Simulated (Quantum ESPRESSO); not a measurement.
# How volume moves the moments of CrBr2

Wanted: the trend of the moments of CrBr2 with volume.

Program: Quantum ESPRESSO 7.5. Level of theory: PBE with U = 3.5 eV on Cr d (ortho-atomic projectors); plane waves with GBRV 1.5 PBE potentials, no spin-orbit coupling. Results are calculated unless marked as measured.

**1. The structure**

The structure is monoclinic, space group C2/m (No. 12). The conventional cell has a = 7.489 Å, b = 3.662 Å, c = 6.507 Å, α = 90.00°, β = 96.41°, γ = 90.00°. Nearest to Cr lie 6 Br at 2.55 to 3.20 Å. Br has 3 Cr at 2.55 to 3.20 Å nearest. Farther neighbours and most contacts between anions are not listed.

The cell comes from Materials Project 2023-11-01, a database of computed structures, and need not be the stable phase.

**2. Volume 0.92, ferro +**

All lengths scale alike; the factor is that of the volume. Atoms keep their fractional places. Seeded atoms are those given a starting moment.

The input, pw.in:

```
&CONTROL
  calculation = 'scf'
  prefix = 'pwscf'
  outdir = './tmp'
  pseudo_dir = './pseudo'
  disk_io = 'nowf'
  tprnfor = .true.
  tstress = .true.
/
&SYSTEM
  ibrav = 0
  celldm(1) = 8
  nat = 3
  ntyp = 2
  ecutwfc = 40
  ecutrho = 280
  nbnd = 23
  occupations = 'smearing'
  smearing = 'fd'
  degauss = 0.00367493
  nspin = 2
  starting_magnetization(1) = 0.2143
  starting_magnetization(2) = 0
/
&ELECTRONS
  conv_thr = 6d-09
  electron_maxstep = 150
  mixing_beta = 0.3
/
ATOMIC_SPECIES
Cr     51.9961 cr_pbe_v1.5.uspp.F.UPF
Br     79.9040 br_pbe_v1.4.uspp.F.UPF
CELL_PARAMETERS alat
   0.8603033048880   -0.4206680665044    0.0000000000000
   0.8603033048880    0.4206680665044    0.0000000000000
  -0.1669864215628    0.0000000000000    1.4854916984706
ATOMIC_POSITIONS crystal
Cr      0.0000000000    0.0000000000    0.0000000000
Br      0.6457740000    0.6457740000    0.2332280000
Br      0.3542260000    0.3542260000    0.7667720000
K_POINTS automatic
6 6 6 0 0 0
HUBBARD {ortho-atomic}
U Cr-3d 3.5000
```

Command:

```sh
$ OMP_NUM_THREADS=1 mpirun -n 4 pw.x -nk 4 -in pw.in > pw.out
```

Output:

```text
Program PWSCF v.7.5 starts

     Message from routine setup:
     using ibrav=0 with symmetry is DISCOURAGED, use correct ibrav instead

     K-points division:     npool     =       4
     Subspace diagonalization in iterative solution of the eigenvalue problem:

     bravais-lattice index     =            0
     lattice parameter (alat)  =       8.0000  a.u.
     unit-cell volume          =     550.5051 (a.u.)^3
     number of atoms/cell      =            3
     number of atomic types    =            2
     number of electrons       =        28.00
     number of Kohn-Sham states=           23
     kinetic-energy cutoff     =      40.0000  Ry
     charge density cutoff     =     280.0000  Ry
     scf convergence threshold =      6.0E-09
     mixing beta               =       0.3000
     number of iterations used =            8  plain     mixing
     Exchange-correlation=  SLA  PW   PBX  PBC
                           (   1   4   3   4   0   0   0)
     Hubbard projectors: ortho-atomic
     Hubbard parameters of DFT+U (Dudarev formulation) in eV:
     U(Cr-3d) =  3.5000

     Internal variables: lda_plus_u =T, lda_plus_u_kind = 0

     Internal variables: orbital_resolved =F, hub_pot_fix =F, apply_U = F

     celldm(1)=   8.000000  celldm(2)=   0.000000  celldm(3)=   0.000000
     celldm(4)=   0.000000  celldm(5)=   0.000000  celldm(6)=   0.000000

     crystal axes: (cart. coord. in units of alat)
               a(1) = (   0.860303  -0.420668   0.000000 )
               a(2) = (   0.860303   0.420668   0.000000 )
               a(3) = (  -0.166986   0.000000   1.485492 )

     reciprocal axes: (cart. coord. in units 2 pi/alat)
               b(1) = (  0.581190 -1.188586  0.065333 )
               b(2) = (  0.581190  1.188586  0.065333 )
               b(3) = ( -0.000000  0.000000  0.673178 )

     PseudoPot. # 1 for Cr read from file:
     cr_pbe_v1.5.uspp.F.UPF
     Pseudo is Ultrasoft + core correction, Zval = 14.0

     PseudoPot. # 2 for Br read from file:
     br_pbe_v1.4.uspp.F.UPF
     Pseudo is Ultrasoft + core correction, Zval =  7.0

     atomic species   valence    mass     pseudopotential
     Cr               14.00    51.99610     Cr( 1.00)
     Br                7.00    79.90400     Br( 1.00)

     Starting magnetic structure
     atomic species   magnetization
     Cr              0.214
     Br              0.000

      4 Sym. Ops., with inversion, found

   Cartesian axes

     site n.     atom                  positions (alat units)
         1        Cr     tau(   1) = (   0.0000000   0.0000000   0.0000000  )
         2        Br     tau(   2) = (   1.0721771  -0.0000000   0.3464583  )
         3        Br     tau(   3) = (   0.4814431  -0.0000000   1.1390334  )

     number of k points=    68  Fermi-Dirac smearing, width (Ry)=  0.0037
                       cart. coord. in units 2pi/alat
        k(    1) = (   0.0000000   0.0000000   0.0000000), wk =   0.0046296
        k(    2) = (   0.0000000   0.0000000   0.1121963), wk =   0.0092593
        k(    3) = (   0.0000000   0.0000000   0.2243926), wk =   0.0092593
        k(    4) = (   0.0000000   0.0000000  -0.3365889), wk =   0.0046296
        k(    5) = (   0.0968651   0.1980976   0.0108888), wk =   0.0185185
        [... 63 further k-points ...]

     Dense  grid:    43519 G-vectors     FFT dimensions: (  45,  45,  64)

     Smooth grid:    18837 G-vectors     FFT dimensions: (  32,  32,  50)

     Check: negative core charge=   -0.000002
     Generating pointlists ...
     new r_m :   0.2412 (alat units)  1.9295 (a.u.) for type    1
     new r_m :   0.2412 (alat units)  1.9295 (a.u.) for type    2

     Initial potential from superposition of free atoms

     starting charge      26.9999, renormalised to      28.0000

     negative rho (up, down):  8.591E-04 5.546E-04

     STARTING HUBBARD OCCUPATIONS:

     =================== HUBBARD OCCUPATIONS ===================
     ------------------------ ATOM    1 ------------------------
     Tr[ns(  1)] (up, down, total) =   3.40000  0.00000  3.40000
     Atomic magnetic moment for atom   1 =   3.40000
     [... lines left out ...]
     Number of occupied Hubbard levels =    3.4000

     Atomic wfc used for Hubbard projectors are orthogonalized

     Starting wfcs are   18 randomized atomic wfcs +    5 random wfcs

     Self-consistent Calculation

     iteration #  1     ecut=    40.00 Ry     beta= 0.30
     Davidson diagonalization with overlap
     ethr =  1.00E-02,  avg # of iterations =  6.2

     =================== HUBBARD OCCUPATIONS ===================
     ------------------------ ATOM    1 ------------------------
     Tr[ns(  1)] (up, down, total) =   4.22391  0.26013  4.48404
     Atomic magnetic moment for atom   1 =   3.96379
     [... lines left out ...]
     Number of occupied Hubbard levels =    4.4840

     Threshold (ethr) on eigenvalues was too large:
     Diagonalizing with lowered threshold

     Davidson diagonalization with overlap
     ethr =  5.52E-04,  avg # of iterations =  1.8

     negative rho (up, down):  4.632E-04 8.968E-04

     total energy              =    -269.21037217 Ry
     estimated scf accuracy    <       0.16736185 Ry

     total magnetization       =     4.00 Bohr mag/cell
     absolute magnetization    =     4.22 Bohr mag/cell

     iteration #  2     ecut=    40.00 Ry     beta= 0.30
     Davidson diagonalization with overlap
     ethr =  5.98E-04,  avg # of iterations =  1.8

     negative rho (up, down):  2.488E-05 2.081E-03

     total energy              =    -269.24024363 Ry
     estimated scf accuracy    <       0.03617383 Ry

     total magnetization       =     4.00 Bohr mag/cell
     absolute magnetization    =     4.16 Bohr mag/cell

     [... further iterations left out ...]

     iteration # 11     ecut=    40.00 Ry     beta= 0.30
     Davidson diagonalization with overlap
     ethr =  1.42E-10,  avg # of iterations =  2.1

     negative rho (up, down):  0.000E+00 5.533E-03

     total energy              =    -269.25386924 Ry
     estimated scf accuracy    <       0.00000002 Ry

     total magnetization       =     4.00 Bohr mag/cell
     absolute magnetization    =     4.22 Bohr mag/cell

     iteration # 12     ecut=    40.00 Ry     beta= 0.30
     Davidson diagonalization with overlap
     ethr =  5.91E-11,  avg # of iterations =  2.0

     negative rho (up, down):  0.000E+00 5.533E-03

     Magnetic moment per site  (integrated on atomic sphere of radius R)
     atom   1 (R=0.241)  charge= 12.0260  magn=  3.5292
     atom   2 (R=0.241)  charge=  4.6901  magn= -0.0259
     atom   3 (R=0.241)  charge=  4.6901  magn= -0.0259

     End of self-consistent calculation

     =================== HUBBARD OCCUPATIONS ===================
     ------------------------ ATOM    1 ------------------------
     Tr[ns(  1)] (up, down, total) =   4.21770  0.25569  4.47339
     Atomic magnetic moment for atom   1 =   3.96201
     [... lines left out ...]
     Number of occupied Hubbard levels =    4.4734

     Number of k-points >= 100: set verbosity='high' to print the bands.

     the Fermi energy is     5.6406 ev

!    total energy              =    -269.25386942 Ry
     estimated scf accuracy    <          2.1E-09 Ry
     smearing contrib. (-TS)   =      -0.00000000 Ry
     internal energy E=F+TS    =    -269.25386942 Ry

     The total energy is F=E-TS. E is the sum of the following terms:
     one-electron contribution =    -168.93271079 Ry
     hartree contribution      =      92.80938764 Ry
     xc contribution           =     -75.05426856 Ry
     ewald contribution        =    -118.14149690 Ry
     Hubbard energy            =       0.06521919 Ry

     total magnetization       =     4.00 Bohr mag/cell
     absolute magnetization    =     4.22 Bohr mag/cell

     convergence has been achieved in  12 iterations

     negative rho (up, down):  0.000E+00 5.533E-03

     Forces acting on atoms (cartesian axes, Ry/au):

     atom    1 type  1   force =     0.00000000    0.00000000    0.00000000
     atom    2 type  2   force =     0.01567392   -0.00000000    0.03065366
     atom    3 type  2   force =    -0.01567392   -0.00000000   -0.03065366

     Total force =     0.048689     Total SCF correction =     0.000032

     Computing stress (Cartesian axis) and pressure

     negative rho (up, down):  0.000E+00 5.533E-03
          total   stress  (Ry/bohr**3)                   (kbar)     P=       54.70
   0.00021443  -0.00000000   0.00016224           31.54       -0.00       23.87
  -0.00000000   0.00052618  -0.00000000           -0.00       77.40       -0.00
   0.00016224  -0.00000000   0.00037496           23.87       -0.00       55.16

=------------------------------------------------------------------------------=
   JOB DONE.
=------------------------------------------------------------------------------=
```

The job ended after 48 s (4 MPI ranks of Intel Xeon at 2.70GHz, shared host; peak memory 0.61 GiB).

Spin moment in the atom's sphere by atom:

| atom | spin moment in the atom's sphere (μB) |
| --- | --- |
| Cr1 | 3.53 |
| Br2 | -0.03 |
| Br3 | -0.03 |

This step gave:

| Quantity | Value |
| --- | --- |
| smearing term TS | 1.58e-10 eV |
| pressure | 5.470 GPa |
| magnetization | 4 μB |
| absolute magnetization | 4.221 μB |
| final state | ferromagnetic |

**3. Volume 0.92, antiferro q=(0,1/2,0) +-**

The wavevector q is in fractions of the reciprocal vectors of the crystal's primitive cell, as the cells of these inputs are built from it; moments change sign between cells as cos(2π q·R).

The input, pw.in:

```
&CONTROL
  calculation = 'scf'
  prefix = 'pwscf'
  outdir = './tmp'
  pseudo_dir = './pseudo'
  disk_io = 'nowf'
  tprnfor = .true.
  tstress = .true.
/
&SYSTEM
  ibrav = 0
  celldm(1) = 8
  nat = 6
  ntyp = 3
  ecutwfc = 40
  ecutrho = 280
  nbnd = 38
  occupations = 'smearing'
  smearing = 'fd'
  degauss = 0.00367493
  nspin = 2
  starting_magnetization(1) = 0.2143
  starting_magnetization(2) = -0.2143
  starting_magnetization(3) = 0
/
&ELECTRONS
  conv_thr = 1.2d-08
  electron_maxstep = 150
  mixing_beta = 0.3
/
ATOMIC_SPECIES
Cr1    51.9961 cr_pbe_v1.5.uspp.F.UPF
Cr2    51.9961 cr_pbe_v1.5.uspp.F.UPF
Br     79.9040 br_pbe_v1.4.uspp.F.UPF
CELL_PARAMETERS alat
   0.8603033048880   -0.4206680665044    0.0000000000000
   1.7206066097759    0.8413361330088    0.0000000000000
  -0.1669864215628    0.0000000000000    1.4854916984706
ATOMIC_POSITIONS crystal
Cr1     0.0000000000    0.0000000000    0.0000000000
Cr2     0.0000000000    0.5000000000    0.0000000000
Br      0.6457740000    0.3228870000    0.2332280000
Br      0.6457740000    0.8228870000    0.2332280000
Br      0.3542260000    0.1771130000    0.7667720000
Br      0.3542260000    0.6771130000    0.7667720000
K_POINTS automatic
6 3 6 0 0 0
HUBBARD {ortho-atomic}
U Cr1-3d 3.5000
U Cr2-3d 3.5000
```

Output:

```text
     [... lines left out ...]
Program PWSCF v.7.5 starts
     [... lines left out ...]
     number of atoms/cell      =            6
     [... lines left out ...]
     number of electrons       =        56.00
     number of Kohn-Sham states=           38
     kinetic-energy cutoff     =      40.0000  Ry
     charge density cutoff     =     280.0000  Ry
     scf convergence threshold =      1.2E-08
     [... lines left out ...]
      2 Sym. Ops., with inversion, found
     [... lines left out ...]
     number of k points=    56  Fermi-Dirac smearing, width (Ry)=  0.0037
     [... lines left out ...]
     iteration # 14     ecut=    40.00 Ry     beta= 0.30
     [... lines left out ...]
     Magnetic moment per site  (integrated on atomic sphere of radius R)
     atom   1 (R=0.241)  charge= 12.0248  magn=  3.5131
     atom   2 (R=0.241)  charge= 12.0248  magn= -3.5130
     atom   3 (R=0.241)  charge=  4.6898  magn= -0.0123
     atom   4 (R=0.241)  charge=  4.6899  magn=  0.0123
     atom   5 (R=0.241)  charge=  4.6899  magn=  0.0123
     atom   6 (R=0.241)  charge=  4.6898  magn= -0.0123
     [... lines left out ...]
     Tr[ns(  1)] (up, down, total) =   4.21504  0.26169  4.47672
     [... lines left out ...]
     Tr[ns(  2)] (up, down, total) =   0.26168  4.21504  4.47672
     [... lines left out ...]
     the Fermi energy is     5.6475 ev
!    total energy              =    -538.50906469 Ry
     estimated scf accuracy    <          2.9E-09 Ry
     smearing contrib. (-TS)   =      -0.00000000 Ry
     [... lines left out ...]
     total magnetization       =     0.00 Bohr mag/cell
     absolute magnetization    =     8.36 Bohr mag/cell
     convergence has been achieved in  14 iterations
     [... lines left out ...]
     Total force =     0.071153     Total SCF correction =     0.000024
     [... lines left out ...]
          total   stress  (Ry/bohr**3)                   (kbar)     P=       53.06
     [... lines left out ...]
```

The job ended after 3.2 min (4 MPI ranks; peak memory 1.1 GiB).

Spin moment in the atom's sphere by atom:

| atom | spin moment in the atom's sphere (μB) |
| --- | --- |
| Cr1 | 3.51 |
| Cr2 | -3.51 |
| Br3 | -0.01 |
| Br4 | 0.01 |
| Br5 | 0.01 |
| Br6 | -0.01 |

Numbers from this step:

```
smearing term TS       : 1.05e-10 eV
pressure               : 5.306 GPa
magnetization          : 0 μB
absolute magnetization : 8.365 μB
final state            : antiferromagnetic
```

[end of part 1 of 2]

[Logs and program files are shortened in this print: banners, set-up blocks, solver, clock and traceback lines can be left out without a mark of their own.]

[Logs are printed without paths, hosts, clocks, repeated set-up lines and the standing remarks that a program may print on its own settings, such as how far it seeks lower states.]

[Hosts, paths, dates, database ids (printed as entryN), source tags and the programs' standing remarks are cut or masked in the printed files.]

[Where a cell is said to come from a database of computed structures, the database is the Materials Project.]
